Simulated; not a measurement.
# YbSb (Fm-3m): phonons and vibrational spectra

How does YbSb (Fm-3m) vibrate, and is this structure a minimum?

Program: an electronic-structure code. Level of theory: DFT PBEsol, scalar-relativistic, plane waves, PAW. Results are calculated unless marked as measured.

Most raw output is cut from this account.

## Step 1: The starting structure

It takes space group Fm-3m (No. 225, cubic). Conventional cell: a = 5.922 Å, b = 5.922 Å, c = 5.922 Å, α = 90.00°, β = 90.00°, γ = 90.00°. Nearest to Yb lie 6 Sb at 2.96 Å. Sb has 6 Yb at 2.96 Å nearest. Farther neighbours are not listed.

## Step 2: Bringing the structure to rest

Harmonic phonons are second derivatives at a point where the forces vanish, and they are wanted at zero stress, so atoms and cell are relaxed first.

File input.yaml:

```yaml
crystal:
  lattice:
    - [0.0, 2.961, 2.961]
    - [2.961, 0.0, 2.961]
    - [2.961, 2.961, 0.0]
  atoms:
    - { symbol: Yb, position: [0.0, 0.0, 0.0] }
    - { symbol: Sb, position: [0.5, 0.5, 0.5] }
kpoints:
  mp_grid: { grid: [12, 12, 12] }
hamiltonian:
  xc: pbesol
scf:
  occupations: { method: gaussian, width: 0.1 }
output:
  forces: true
  stress: true
  eigenvalues: true
  write_density: true
  write_potential: true
  elf: true
  volumetric_format: npy
relax:
  adjacent_minimum: "off"
  f_tol: 0.005
  max_steps: 80
  cell: { stress_tol: 0.05 }
```

On the command line:

```console
$ dft run input.yaml --threads 4 --pin off --max-ram 14336MiB --backend cpu --events-out ev --progress --plain --runs-dir out
```

The job ended after 6.1 s (4 threads of Intel Xeon Platinum 8488C (Sapphire Rapids), shared host; peak memory 0.52 GiB; 22 s of CPU time).

Relaxation path:

```
step  energy less that of the first step (eV)  largest force component (eV/Å)  pressure (GPa)  volume (Å³)
   1                                   0.0000                          0.0000            5.72        51.92
   2                                  -0.0650                          0.0000           -2.11        59.89
   3                                  -0.0840                          0.0000           -0.33        57.51
   4                                  -0.0845                          0.0000            0.03        57.09
  5*                                  -0.0854                          0.0000            0.02        57.09
```

Relaxation steps marked * repeat the geometry before them on a plane-wave basis chosen anew for their cell, so energy and pressure can jump there.

Forces are held to the 48 operations that the run works with; a distortion that breaks them can't arise in this run.

```
conventional cell, symmetrised  before  after   change
                         a (Å)   5.922  6.112   +3.2 %
                         b (Å)   5.922  6.112   +3.2 %
                         c (Å)   5.922  6.112   +3.2 %
              volume (Å³/atom)   25.96  28.55  +10.0 %
```

Final coordinates:

```xyz
2
Lattice="0.0000 3.0562 3.0562 3.0562 0.0000 3.0562 3.0562 3.0562 0.0000" Properties=species:S:1:pos:R:3 pbc="T T T"
Yb    0.0000    0.0000    0.0000
Sb    3.0562    3.0562    3.0562
```

This step gave:

- pressure: 0.02164 GPa
- volume per atom: 28.55 Å³
- gap on the k-mesh: 0 eV

Valence density in the ac plane of the conventional cell at fractional y = 0.000, with atoms of Yb and Sb within 0.2 Å of it. It is the smooth field of the valence electrons, not physical close to the nuclei.

Ten steps, logarithmic in the rise over the least value, from '0' (0 e/Å³) to '9' (34 e/Å³), each cell a mean:
```
97310126874100258
64200013442100135
21000011211000012
00000000100000000
10000000000000000
21100001221000011
43100024653100124
75210137985200147
86310148996201248
64210036874100136
32100013432000112
11000000110000001
00000000000000000
10000001110000001
42100012321100023
76200124653100147
97410136874210269
```
Columns run along a (6.1 Å), rows up along c (6.1 Å), edges of the conventional cell, whose origin can differ from the input's. Atoms in or near the plane, at fractional coordinates: Yb at (0.00, 0.00), Yb at (0.50, 0.50), Sb at (0.50, 0.00), Sb at (0.00, 0.50).

Electrostatic potential energy in the ac plane of the conventional cell at fractional y = 0.000, with atoms of Yb and Sb within 0.2 Å of it. With pseudopotentials it is smooth inside the atoms' cores, unlike the true potential.

Values in eV, 9 rows by 16 columns, each cell a mean:
```
-42 -29  -7   8  10   3 -11 -14 -14 -14  -4   9  10   2 -20 -39
 -1   4   9  13  14  12   8   2   1   5  10  13  13  11   6   1
  6   9  12  14  14  12  10   6   5   8  11  13  14  13  10   7
-14 -11   0  10  11   4 -13 -29 -33 -21  -2   9  11   6  -7 -13
-14 -15  -8   7   9  -2 -28 -49 -51 -39 -13   6   9   0 -14 -14
-10  -6   4  11  12   7  -5 -18 -21 -11   3  10  12   8  -2  -9
  9  10  12  14  14  13  11   9   9  10  12  14  14  13  11   9
-10  -3   7  12  13  11   3  -4  -5   0   8  12  13   9   2  -8
-48 -36 -11   7  10   1 -13 -14 -14 -15  -6   8  10  -1 -25 -46
```
Columns run along a (6.1 Å; values clipped at the 3rd and 97th percentile), rows up along c (6.1 Å), edges of the conventional cell, whose origin can differ from the input's. Atoms in or near the plane, at fractional coordinates: Yb at (0.00, 0.00), Yb at (0.50, 0.50), Sb at (0.50, 0.00), Sb at (0.00, 0.50).

ELF in the ac plane of the conventional cell at fractional y = 0.000, with atoms of Yb and Sb within 0.2 Å of it. It is the smooth field of the valence electrons, not physical close to the nuclei.

Ten even steps from '_' (0.00) to '@' (0.78), each cell a mean:
```
@@@@**::==**==..____::++**::==%%@@
@@##--..==##++--::::==****::::**%%
==--....==####**++++**##++::..::==
::::::::--++**********++--::::::::
******==--::::::--::::::::--++****
++**##**--....--====::..::++##**++
::--++##==..--##@@%%**::::****==::
__..==**==::**@@@@@@%%==::**++::__
____==**==::##@@%%@@@@==--**++::__
__::==##==::++@@@@@@##--::****--..
====**##==..::++##**--..::**##++==
**####**--....::::::....::++####**
======--::--==========------======
::::....--**####****##**==::....::
##++::..==##**======++##**::..--**
@@@@++::==##==::__..--****::--##@@
%%@@##::==**==______::++**::==@@@@
```
Columns run along a (6.1 Å), rows up along c (6.1 Å), edges of the conventional cell, whose origin can differ from the input's. Atoms in or near the plane, at fractional coordinates: Yb at (0.00, 0.00), Yb at (0.50, 0.50), Sb at (0.50, 0.00), Sb at (0.00, 0.50).

In this step the volume went from 25.96 to 28.55 Å³/atom.

## Step 3: Bringing the structure to rest

The relaxation is repeated from its end on the same settings, as a check that it has come to rest.

input.yaml, the sections that differ from step 2:

```yaml
crystal:
  lattice:
    - [0.0, 3.0561788913, 3.0561788913]
    - [3.0561788913, 0.0, 3.0561788913]
    - [3.0561788913, 3.0561788913, 0.0]
  atoms:
    - { symbol: Yb, position: [0.0, 0.0, 0.0] }
    - { symbol: Sb, position: [0.5, 0.5, 0.5] }
output:
  forces: true
  stress: true
  eigenvalues: true
# kpoints, hamiltonian, scf, relax: as in step 2
```

Elapsed: 2.3 s, on 4 threads; peak memory 0.5 GiB; 7.8 s of CPU time.

Little changed from the start: no atom moved by 0.005 Å and no cell edge by 0.1 %.

Numbers from this step:

```
pressure : 0.02165 GPa
```

In this step the volume went from 28.55 to 28.55 Å³/atom.

## Step 4: Relaxing to small forces for the phonons

Phonons need a cell at rest on their own settings, so the relaxation is repeated with tight tolerances on forces and stress on the k mesh and occupations of the first response run.

input.yaml, the sections that differ from step 3:

```yaml
scf:
  occupations: { method: methfessel_paxton, width: 0.2 }
relax:
  adjacent_minimum: "off"
  f_tol: 0.001
  max_steps: 60
  cell: { stress_tol: 0.01 }
# crystal, kpoints, hamiltonian, output: as in step 3
```

It took 4.5 s on 4 threads; peak memory 0.5 GiB.

Relaxation path:

```
step  energy less that of the first step (eV)  largest force component (eV/Å)  pressure (GPa)  volume (Å³)
   1                                   0.0000                          0.0000           -0.19        57.09
   2                                  -0.0002                          0.0000            0.07        56.79
   3                                  -0.0002                          0.0000            0.00        56.87
  4*                                  -0.0001                          0.0000            0.00        56.87
```

Relaxation steps marked * repeat the geometry before them on a plane-wave basis chosen anew for their cell, so energy and pressure can jump there.

Forces are held to the 48 operations that the run works with; a distortion that breaks them can't arise in this run.

```
conventional cell, symmetrised  before  after  change
                         a (Å)   6.112  6.105  -0.1 %
                         b (Å)   6.112  6.105  -0.1 %
                         c (Å)   6.112  6.105  -0.1 %
              volume (Å³/atom)   28.55  28.44  -0.4 %
```

Final coordinates:

```
Yb Sb
1.0
     0.00000    3.05230    3.05230
     3.05230    0.00000    3.05230
     3.05230    3.05230    0.00000
Yb Sb
1 1
Cartesian
  0.0000 0.0000 0.0000
  3.0523 3.0523 3.0523
```

This step gave:

| Property | Result |
| --- | --- |
| pressure | -3.11e-4 GPa |
| volume per atom | 28.44 Å³ |

The forces vanish by symmetry and the pressure is 0.000 GPa, within the tolerances set. The cell now holds 28.44 Å³/atom.

## Step 5: Zone-centre response

The zone centre comes first: it holds the modes that light can see, as far as symmetry allows. No field response is asked, since the mesh shows no gap.

input.yaml, the sections that differ from step 4:

```yaml
crystal:
  lattice:
    - [0.0, 3.0522995961, 3.0522995961]
    - [3.0522995961, 0.0, 3.0522995961]
    - [3.0522995961, 3.0522995961, 0.0]
  atoms:
    - { symbol: Yb, position: [0.0, 0.0, 0.0] }
    - { symbol: Sb, position: [0.5, 0.5, 0.5] }
output:
  eigenvalues: true
phonons:
  method: dfpt
# kpoints, hamiltonian, scf: as in step 4
# relax: removed
```

Run time: 13 s. Hardware: 4 threads; peak memory 1 GiB; 47 s of CPU time.

This step gave:

| Item | Value |
| --- | --- |
| sum-rule residual before enforcement | 4.76e-5 eV/Å² |
| point group | m-3m |
| highest optical mode at the zone centre (no LO-TO term) | 139.9 cm⁻¹ |
| lowest optical zone-centre mode | 139.9 cm⁻¹ |

Patterns of degenerate modes are one choice out of their space. The modes at Γ (shares of kinetic energy by element, %):

```
mode  frequency (cm⁻¹)  symmetry  Yb %  Sb %
   1               0.0  acoustic    59    41
   2               0.0  acoustic    59    41
   3               0.0  acoustic    59    41
   4             139.9       T1u    41    59
   5             139.9       T1u    41    59
   6             139.9       T1u    41    59
```

Displacements in mode 6 (139.9 cm⁻¹), the largest set to 1:
```
Yb1  0.00  0.00 -0.70
Sb2  0.00  0.00  1.00
```

Before it was imposed, the acoustic sum rule was missed by 4.8e-5 eV/Å². Small misses are needed for a sound result but don't prove that mesh and cutoff are converged. The lowest optical mode is real, 140 cm⁻¹.

## Step 6: The dispersion

Stability and thermal properties need the whole zone. Linear response on a 4×4×4 q mesh gives force constants as far as a supercell of that size would.

Changes to input.yaml since step 5:

```diff
@@ -18 +18,8 @@
   method: dfpt
+  qmesh: [4, 4, 4]
+  temperatures: { t_max: 1000, t_step: 50 }
+  qpath:
+    path:
+      - [[0.0, 0.0, 0.0], [0.5, 0.0, 0.5], [0.625, 0.25, 0.625]]
+      - [[0.375, 0.375, 0.75], [0.0, 0.0, 0.0], [0.5, 0.5, 0.5], [0.5, 0.25, 0.75], [0.5, 0.0, 0.5]]
+    npoints: 10
```

It took 7 min on 4 threads; peak memory 5.6 GiB; 27 min of CPU time.

This step gave:

```
sum-rule residual before enforcement                    : 6.67e-5 eV/Å²
lowest frequency on the path                            : 0 cm⁻¹
highest frequency on the path or at a solved wavevector : 141.6 cm⁻¹
mean frequency                                          : 93.2 cm⁻¹
Debye temperature (second moment)                       : 186 K
logarithmic mean frequency                              : 83.9 cm⁻¹
lowest mode on the q mesh (acoustic modes at Γ apart)   : 23.93 cm⁻¹
zero-point energy per atom                              : 17.32 meV
heat capacity at 300 K                                  : 24.47 J/(mol atoms K)
vibrational entropy at 300 K                            : 47.88 J/(mol atoms K)
```

Frequencies (cm⁻¹) solved at each irreducible wavevector; negative means imaginary. Frequencies by wavevector, by row:

```
q in reciprocal lattice units  star  mode 1  mode 2  mode 3  mode 4  mode 5  mode 6
                        0 0 0     1       0       0       0   139.9   139.9   139.9
                     0 0 0.25     8    51.4    51.4    59.2   128.8   128.8   129.7
                     0 0 -0.5     4    88.9    88.9    98.5   104.5   104.5   105.5
                  0 0.25 0.25     6    23.9    23.9    92.7   104.6   140.4   140.4
                  0 0.25 -0.5    24    58.6    60.4    65.3   127.5   128.2   129.8
                 0 0.25 -0.25    12    32.8      89    95.4   102.5   104.8     140
                  0 -0.5 -0.5     3    38.5    38.5    48.1   139.6   139.6   141.6
              0.25 -0.5 -0.25     6    40.3    40.3    91.5   100.2   139.9   139.9
```

Interpolated from a 4×4×4 q mesh. Phonon branches along the path, in cm⁻¹:

```
    point  branch 1  branch 2  branch 3  branch 4  branch 5  branch 6
        Γ         0         0         0       140       140       140
  halfway        24        24        93       105       140       140
        X        38        38        48       140       140       142
  halfway        44        46        47       136       137       141
        U        44        59        62       127       128       141
jump to K        44        59        62       127       128       141
  halfway        24        73        81       115       116       140
        Γ         0         0         0       140       140       140
  halfway        51        51        59       129       129       130
        L        89        89        98       104       104       105
  halfway        60        63        92       103       129       129
        W        40        40        91       100       140       140
  halfway        39        45        60       127       140       141
        X        38        38        48       140       140       142
```

(Continued in part 2 of 2.)

[Logs are printed without paths, hosts, clocks, repeated set-up lines and the standing remarks that a program may print on its own settings, such as how far it seeks lower states.]

[Hosts, paths, dates, database ids (printed as entryN), source tags and the programs' standing remarks are cut or masked in the printed files.]
